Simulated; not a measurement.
# Sensitivity of the G0W0 gap of Cs2SnBr6 (Fm-3m)

Aim: change settings of a G0W0 run on Cs2SnBr6 (Fm-3m) and see what moves.

Program: an electronic-structure code. Level of theory: G0W0 on LDA, plane waves, PAW. Results are calculated unless marked as measured.

**1. The starting structure**

The structure is cubic, space group Fm-3m (No. 225). Conventional cell: a = 10.827 Å, b = 10.827 Å, c = 10.827 Å, α = 90.00°, β = 90.00°, γ = 90.00°. Cs has 12 Br at 3.83 Å nearest. Nearest to Sn lie 6 Br at 2.61 Å. Nearest to Br lie 1 Sn at 2.61 Å and 4 Cs at 3.83 Å. Farther neighbours and most contacts between anions are not listed.

Geometry: measured lattice cell, ions relaxed with LDA; the structure entry is the Materials Project's. The runs that relaxed it are not among those shown. Spin-orbit coupling is left out unless a step names it. The default PAW set here is soft_2. Its files were made with PBE.

**2. The base run: 2×2×2 mesh, 946 empty bands, screening to 120 eV**

Now the one-shot GW correction: screening in the RPA, then the self-energy of the levels asked for.

input.yaml

```yaml
crystal:
  lattice:
    - [0.0, 5.41325, 5.41325]
    - [5.41325, 0.0, 5.41325]
    - [5.41325, 5.41325, 0.0]
  atoms:
    - { symbol: Cs, position: [0.75, 0.75, 0.75] }
    - { symbol: Cs, position: [0.25, 0.25, 0.25] }
    - { symbol: Sn, position: [0.0, 0.0, 0.0] }
    - { symbol: Br, position: [0.2414846498, 0.2414846498, 0.7585153502] }
    - { symbol: Br, position: [0.7585153502, 0.7585153502, 0.2414846498] }
    - { symbol: Br, position: [0.7585153502, 0.2414846498, 0.2414846498] }
    - { symbol: Br, position: [0.2414846498, 0.7585153502, 0.2414846498] }
    - { symbol: Br, position: [0.2414846498, 0.7585153502, 0.7585153502] }
    - { symbol: Br, position: [0.7585153502, 0.2414846498, 0.7585153502] }
kpoints:
  mp_grid: { grid: [2, 2, 2] }
hamiltonian:
  xc: lda
scf:
  occupations: { method: fixed }
gw:
  n_empty_bands: 946
  ecut_chi: 120.0
  qp_bands: [v3, c3]
  qp_kpoints: band_edges
  screening: { model: contour_deformation }
```

Run with:

```sh
> dft run input.yaml --threads 24 --pin off --max-ram 82944MiB --backend cuda --events-out ev --progress --plain --runs-dir out --devices 1 --max-vram 78GiB
```

Numbers of over 12 decimals in the logs are rounded to 6 here.

Log:

```text
GPUs: using 1 of 1 available (devices: 1).
Engine: dft, aarch64-unknown-linux-gnu
Pseudopotentials: kind: paw
Pseudopotential: Cs, paw, valence charge 9, recommended cutoff 420 eV (normal), Cs.paw
Pseudopotential: Sn, paw, valence charge 14, recommended cutoff 420 eV (normal), Sn.paw
Pseudopotential: Br, paw, valence charge 7, recommended cutoff 420 eV (normal), Br.paw
Functional definition: SPW92
  exchange = slater_x
  correlation = pw_c
device memory: the entry about to start is reckoned to put 4.2 GiB on a device that reports 168.6 GiB free (of which the cap on the GPU budget leaves the run 78.0 GiB)
GPU FFT provider: cuFFT
GPU libraries: cuBLAS 13.8.1, cuFFT 12.4.0, cuSOLVER 12.3.2
GPU matrix products: emulated (plane waves: as basis.precision tells), large ones in fixed point in workspaces of 1.00 GiB
Crystal: 9 atoms, lattice volume = 317.252 Å³
Basis set: ecut = 420 eV, 6183 PW (Γ)
Bands: 46, of which v1, the nominal top of the filled ones, is band 37 counted from 1 (36 counted from 0)
Symmetry: 48 space group operations
Space group: Fm-3m (ITA 225), of the structure as read, at distance tolerance 6.8e-5 Å
k-points: 3 of 8
Non-local potential: Cs, projectors of the file, l = 0: 3, l = 1: 2, l = 2: 2, l = 3: 2
Non-local potential: Sn, projectors of the file, l = 0: 2, l = 1: 2, l = 2: 2, l = 3: 2
Non-local potential: Br, projectors of the file, l = 0: 2, l = 1: 2, l = 2: 2
PAW form: soft (Blöchl's): semilocal exchange-correlation on the pseudo side does not see the compensation charge
PAW frozen core: Cs, regenerated for the run's functional, and the local potential with it (the file was generated under x = pbe(κ = 0.804, μ = 0.219515), c = pbe(β = 0.066725))
PAW frozen core: Sn, regenerated for the run's functional, and the local potential with it (the file was generated under x = pbe(κ = 0.804, μ = 0.219515), c = pbe(β = 0.066725))
PAW frozen core: Br, regenerated for the run's functional, and the local potential with it (the file was generated under x = pbe(κ = 0.804, μ = 0.219515), c = pbe(β = 0.066725))
PAW one-centre angular grid: Cs, 194 points (default); XC on 64 Gauss nodes
PAW one-centre angular grid: Sn, 590 points (default); XC on 64 Gauss nodes
PAW one-centre angular grid: Br, 110 points (default); XC on 64 Gauss nodes
Initial density: superposition of atomic densities (neutral atoms: chi_scale 0, normalization atom), corrected by the library's trained network
Initial wavefunctions: pseudopotential atomic-orbital guess
GPU buffer pool allocated for 157464 grid points (all kernels)
GPU transforms: local potential and band sums: pruned to the plane-wave sphere, on 50×54×54
Functional: x = slater, c = lda
[...]
NSCF: frozen V_eff on 1 k-points
device memory: the entry about to start is reckoned to put 1.3 GiB on a device that reports 169.1 GiB free (of which the cap on the GPU budget leaves the run 78.0 GiB)
NSCF: frozen V_eff on 1 k-points
SCF converged after 7 iterations
Free energy (F): -33063.493923 eV
Harris-Foulkes:  -33063.493923 eV  (|F-HF|=9.95e-9)
Internal energy: -33063.493923 eV  (E = F + TS)
E sigma→0 (E₀):  -33063.493923 eV
Fermi energy:    2.652272 eV
--- Per-component energies (eV) ---
  E_band       = -383.817549
  E_kinetic    = 1277.527249
  E_local      = -3611.619086  (includes V_loc(G=0)·N_el)
  E_nonlocal   = 470.177950
  E_hartree    = 1472.226272
  E_xc         = -2290.360074
  E_vxc        = -979.566772  (∫ρ·V_xc dr)
  E_paw        = -26771.756118  (= ΣΔE_a)
  E_vpaw       = -484.789720  (= ΣTr[D̂ρ^β])
  E_aug_tail   = -0.000005  (compensation charges beyond the density's cutoff)
  E_ewald      = -3611.895190
  E_core_change = 2.205079  (= ΣΔE_core)
  E_smearing   = -0.000000  (= −TS)
  E_closure    = 0.000000  (closes the sum)
  Σ components = -33063.493923   (vs F -33063.493923, Δ=0.00e0)
--- Band table (eV) ---
  k-point 0: bands = [... 33 lower, 2.2430, 2.6523, 2.6523, 2.6523, 3.8490, 7.4149, 7.6811, 7.6811, ... 5 higher]
  k-point 1: bands = [... 33 lower, 2.1984, 2.3585, 2.3982, 2.3982, 4.8070, 7.3404, 8.7285, 8.9406, ... 5 higher]
  k-point 2: bands = [... 33 lower, 1.9810, 1.9863, 1.9863, 2.6283, 5.0860, 8.5197, 8.5197, 8.8362, ... 5 higher]
--- G₀W₀: contour deformation, 7 samples at zero and on the imaginary axis and 2 off it, 8 q-points, 946 empty bands' worth ---
  eigenvalues of the whole cell's RPA ε∞ on this k-mesh (on a slab, of 1 + 4πα/V) = 4.1004, 4.1004, 4.1004; static W/v taken at q = 0 is 0.243880
  bands read: the sum over 983 bands ends inside a degenerate multiplet in 1 slot, whose members it reads at an even weight; the widest, k=1: bands 983 to 984 (counted from 1) at 1/2 each
  gw.qp_kpoints: band_edges: 3 of 3 stored k-points solved, in 1 pass; an edge of the gap read off the rows below is read off those points alone
    ik  band        ε_KS         Σx   Σc(E_QP)       V_xc       Z   E_QP_lin       E_QP  E_QP is
     0    35      2.6523   -20.0840     2.5392   -16.4979  0.7501     1.5335     1.6054  root
     0    36      2.6523   -20.0840     2.5392   -16.4979  0.7501     1.5335     1.6054  root
     0    37      2.6523   -20.0840     2.5392   -16.4979  0.7501     1.5335     1.6054  root
     0    38      3.8490   -11.0594    -3.0339   -14.9013  0.7808     4.6798     4.6570  root
     0    39      7.4149    -4.7558    -3.7228    -9.3183  0.8131     8.2846     8.2546  root
     0    40      7.6811    -7.2108    -3.9419   -12.0672  0.8086     8.6423     8.5955  root
     1    35      2.3585   -19.7155     2.6144   -16.0372  0.7469     1.2150     1.2946  root
     1    36      2.3982   -19.8460     2.4363   -16.4087  0.7476     1.3363     1.3973  root
[...]
2    37      2.6283   -20.0037     2.5296   -16.4289  0.7500     1.5115     1.5831  root
     2    38      5.0860   -12.8599    -3.3192   -17.1032  0.7719     6.0479     6.0101  root
     2    39      8.5197    -8.5580    -4.3002   -13.8409  0.7769     9.5593     9.5023  root
     2    40      8.5197    -8.5580    -4.3002   -13.8409  0.7769     9.5593     9.5023  root
```

Elapsed: 3.9 s, on 1 × NVIDIA GB200 (shared by 2 runs) with 24 threads of Arm Neoverse V2, shared host; peak memory 2 GiB; 11 s of CPU time.

Numbers from this step:

```yaml
bands_summed: 983
rpa_eps_infinity_on_this_mesh_eigenvalues: 4.100, 4.100, 4.100
plane_waves_in_the_screening_matrix: 941
q_points_in_the_mesh: 8
g0w0_gap_on_the_mesh: 3.052 eV
k_of_the_valence_top: 0, 0, 0
k_of_the_conduction_bottom: 0, 0, 0
starting_gap_on_the_mesh: 1.197 eV
z_at_the_valence_top: 0.7501
z_at_the_conduction_bottom: 0.7808
least_direct_g0w0_gap_on_the_computed_points: 3.052 eV
```

The gap on the mesh goes from 1.20 eV to 3.05 eV, a correction of +1.85 eV. Between the two edge states, bare exchange in place of the xc potential would open the gap by 7.43 eV, and correlation takes back 5.57 eV.

**3. Variant: larger pair-density box**

Edit input.yaml of step 2 so:

```diff
@@ -22,4 +22,4 @@
 gw:
-  n_empty_bands: 946
-  ecut_chi: 120.0
+  n_empty_bands: 720
+  ecut_chi: 100
   qp_bands: [v3, c3]
@@ -27 +27,2 @@
   screening: { model: contour_deformation }
+  ecutfock_ratio: 2
```

Log:

```text
GPUs: using 1 of 1 available (devices: 1).
[...]
GPU FFT provider: cuFFT
GPU libraries: cuBLAS 13.8.1, cuFFT 12.4.0, cuSOLVER 12.3.2
[...]
Crystal: 9 atoms, lattice volume = 317.252 Å³
Basis set: ecut = 420 eV, 6183 PW (Γ)
Bands: 46, of which v1, the nominal top of the filled ones, is band 37 counted from 1 (36 counted from 0)
Symmetry: 48 space group operations
[...]
k-points: 3 of 8
[...]
GPU buffer pool allocated for 157464 grid points (all kernels)
[...]
SCF iter   1: F=—  HF=-33063.498315 eV  |F-HF|=—  |Δ(HF+E_count)|=         —  Δρ=4.40e-3  dr2=3.60e-2  ethr=1.77e-3  ⟨swp⟩=5.0  Hψ=550  notcnv=0  defer=18
[...]
SCF iter   7: F=-33063.493923 eV  HF=-33063.493923 eV  |F-HF|=9.95e-9  |Δ(HF+E_count)|=   1.26e-7  Δρ=2.47e-6  dr2=3.24e-8  ethr=1.35e-10  ⟨swp⟩=17.3  Hψ=882  notcnv=0
SCF 1 converged in 7 iterations: F = -33063.493923 eV  dr2 = 3.24e-8
[...]
NSCF: frozen V_eff on 3 k-points
[...]
G₀W₀ screening: q 1/3
[... further progress lines ...]
[...]
SCF converged after 7 iterations
Free energy (F): -33063.493923 eV
[...]
Internal energy: -33063.493923 eV  (E = F + TS)
E sigma→0 (E₀):  -33063.493923 eV
Fermi energy:    2.652272 eV
[...]
--- Band table (eV) ---
  k-point 0: bands = [... 33 lower, 2.2430, 2.6523, 2.6523, 2.6523, 3.8490, 7.4149, 7.6811, 7.6811, ... 5 higher]
  k-point 1: bands = [... 33 lower, 2.1984, 2.3585, 2.3982, 2.3982, 4.8070, 7.3404, 8.7285, 8.9406, ... 5 higher]
  k-point 2: bands = [... 33 lower, 1.9810, 1.9863, 1.9863, 2.6283, 5.0860, 8.5197, 8.5197, 8.8362, ... 5 higher]
[...]
0    35      2.6523   -20.0840     2.6223   -16.4979  0.7508     1.6370     1.6885  root
     0    36      2.6523   -20.0840     2.6223   -16.4979  0.7508     1.6370     1.6885  root
     0    37      2.6523   -20.0840     2.6223   -16.4979  0.7508     1.6370     1.6885  root
     0    38      3.8490   -11.0594    -2.9621   -14.9013  0.7815     4.7584     4.7289  root
     0    39      7.4149    -4.7558    -3.6978    -9.3183  0.8132     8.3121     8.2796  root
     0    40      7.6811    -7.2108    -3.8943   -12.0672  0.8094     8.6983     8.6431  root
     1    35      2.3585   -19.7155     2.6910   -16.0372  0.7476     1.3133     1.3712  root
     1    36      2.3982   -19.8460     2.5210   -16.4087  0.7484     1.4371     1.4819  root
[...]
2    37      2.6283   -20.0037     2.6122   -16.4289  0.7508     1.6142     1.6657  root
     2    38      5.0860   -12.8599    -3.2326   -17.1032  0.7727     6.1488     6.0967  root
     2    39      8.5197    -8.5580    -4.2423   -13.8409  0.7771     9.6299     9.5601  root
     2    40      8.5197    -8.5580    -4.2423   -13.8409  0.7771     9.6299     9.5601  root
```

Run time: 3.4 s. Hardware: 1 × NVIDIA GB200 (shared by 2 runs) with 24 threads; peak memory 1.8 GiB; 8.5 s of CPU time.

The G0W0 gap on the mesh is 3.040 eV.

Against the base:

```csv
setting,base,variant
empty bands,946,720
screening cutoff (eV),120.0,100
ecutfock ratio,-,2
```

```csv
quantity,variant,base
starting gap on the mesh,1.197,1.197
G0W0 gap on the mesh,3.040,3.052
least direct G0W0 gap on the computed points,3.040,3.052
Z at the valence top,0.751,0.750
Z at the conduction bottom,0.781,0.781
```

**4. Variant: wavefunction cutoff**

Edit input.yaml of step 3 so:

```diff
@@ -27,2 +27,3 @@
   screening: { model: contour_deformation }
-  ecutfock_ratio: 2
+basis:
+  ecutwfc: 600
```

Log:

```text
GPUs: using 1 of 1 available (devices: 1).
[...]
GPU FFT provider: cuFFT
GPU libraries: cuBLAS 13.8.1, cuFFT 12.4.0, cuSOLVER 12.3.2
[...]
Crystal: 9 atoms, lattice volume = 317.252 Å³
Basis set: ecut = 600 eV, 10657 PW (Γ)
Bands: 46, of which v1, the nominal top of the filled ones, is band 37 counted from 1 (36 counted from 0)
Symmetry: 48 space group operations
[...]
k-points: 3 of 8
[...]
GPU buffer pool allocated for 262144 grid points (all kernels)
[...]
SCF iter   1: F=—  HF=-33063.511165 eV  |F-HF|=—  |Δ(HF+E_count)|=         —  Δρ=4.43e-3  dr2=3.66e-2  ethr=1.77e-3  ⟨swp⟩=5.0  Hψ=533  notcnv=0  defer=18
[...]
SCF iter   7: F=-33063.506549 eV  HF=-33063.506549 eV  |F-HF|=5.49e-9  |Δ(HF+E_count)|=   6.71e-8  Δρ=2.29e-6  dr2=2.29e-8  ethr=1.35e-10  ⟨swp⟩=16.7  Hψ=877  notcnv=0
SCF 1 converged in 7 iterations: F = -33063.506549 eV  dr2 = 2.29e-8
[...]
G₀W₀ screening: q 1/3
[... further progress lines ...]
[...]
SCF converged after 7 iterations
Free energy (F): -33063.506549 eV
[...]
Internal energy: -33063.506549 eV  (E = F + TS)
E sigma→0 (E₀):  -33063.506549 eV
Fermi energy:    2.652081 eV
[...]
--- Band table (eV) ---
  k-point 0: bands = [... 33 lower, 2.2427, 2.6521, 2.6521, 2.6521, 3.8490, 7.4147, 7.6808, 7.6808, ... 5 higher]
  k-point 1: bands = [... 33 lower, 2.1981, 2.3583, 2.3981, 2.3981, 4.8070, 7.3403, 8.7283, 8.9403, ... 5 higher]
  k-point 2: bands = [... 33 lower, 1.9808, 1.9860, 1.9860, 2.6281, 5.0860, 8.5195, 8.5195, 8.8361, ... 5 higher]
[...]
0    35      2.6521   -20.0844     2.6224   -16.4976  0.7508     1.6361     1.6877  root
     0    36      2.6521   -20.0844     2.6224   -16.4976  0.7508     1.6361     1.6877  root
     0    37      2.6521   -20.0844     2.6224   -16.4976  0.7508     1.6361     1.6877  root
     0    38      3.8490   -11.0596    -2.9624   -14.9013  0.7815     4.7577     4.7283  root
     0    39      7.4147    -4.7558    -3.6979    -9.3189  0.8132     8.3122     8.2797  root
     0    40      7.6808    -7.2099    -3.8947   -12.0666  0.8093     8.6978     8.6427  root
     1    35      2.3583   -19.7159     2.6911   -16.0369  0.7476     1.3125     1.3704  root
     1    36      2.3981   -19.8463     2.5211   -16.4082  0.7484     1.4361     1.4811  root
[...]
2    37      2.6281   -20.0041     2.6123   -16.4286  0.7508     1.6134     1.6649  root
     2    38      5.0860   -12.8603    -3.2328   -17.1030  0.7727     6.1479     6.0959  root
     2    39      8.5195    -8.5570    -4.2427   -13.8398  0.7771     9.6292     9.5596  root
     2    40      8.5195    -8.5570    -4.2427   -13.8398  0.7771     9.6292     9.5596  root
```

Elapsed: 4 s, on 1 × NVIDIA GB200 (shared by 2 runs) with 24 threads; peak memory 2 GiB; 10 s of CPU time.

The G0W0 gap on the mesh is 3.041 eV.

Against the base:

```csv
setting,base,variant
empty bands,946,720
screening cutoff (eV),120.0,100
typed cutoff,-,600
```

```csv
quantity,variant,base
starting gap on the mesh,1.197,1.197
G0W0 gap on the mesh,3.041,3.052
least direct G0W0 gap on the computed points,3.041,3.052
Z at the valence top,0.751,0.750
Z at the conduction bottom,0.781,0.781
```

**5. Results**

```json
{
 "base": "3.05 eV, 3.9 s",
 "larger pair-density box": "3.04 eV, 3.4 s",
 "wavefunction cutoff": "3.04 eV, 4 s"
}
```

What this shows: Larger pair-density box: the gap moves by −0.01 eV. The variant differs from the base in empty bands, screening cutoff and ecutfock ratio together, so the change can't be laid to one of them. Wavefunction cutoff: the gap moves by −0.01 eV (the plane-wave cutoff goes from 420 to 600 eV). The variant differs from the base in empty bands, screening cutoff and typed cutoff together, so the change can't be laid to one of them. All runs here use a coarse mesh and modest cutoffs; they test settings and are not final values. The 2×2×2 mesh is coarse for this cell (its supercell is 15 Å along the shortest edge). The RPA ε∞ on it, from the LDA start, is 4.10; such meshes misread the long-range screening, most where the gap is narrow. The many-body steps are scalar-relativistic: spin-orbit coupling is not in them.

[Paths, hosts, dates, memory and timing lines, banners, echoed tables and standing remarks are left out of the program output.]

[Logs are printed without paths, hosts, clocks, repeated set-up lines and the standing remarks that a program may print on its own settings, such as how far it seeks lower states.]

[Runs of the session that timed out or met a known fault of the program may be left out.]

[Cells called generated may have been cut or substituted from an entry of the Crystallography Open Database or the Materials Project.]

[Hosts, paths, dates, database ids (printed as entryN), source tags and the programs' standing remarks are cut or masked in the printed files.]
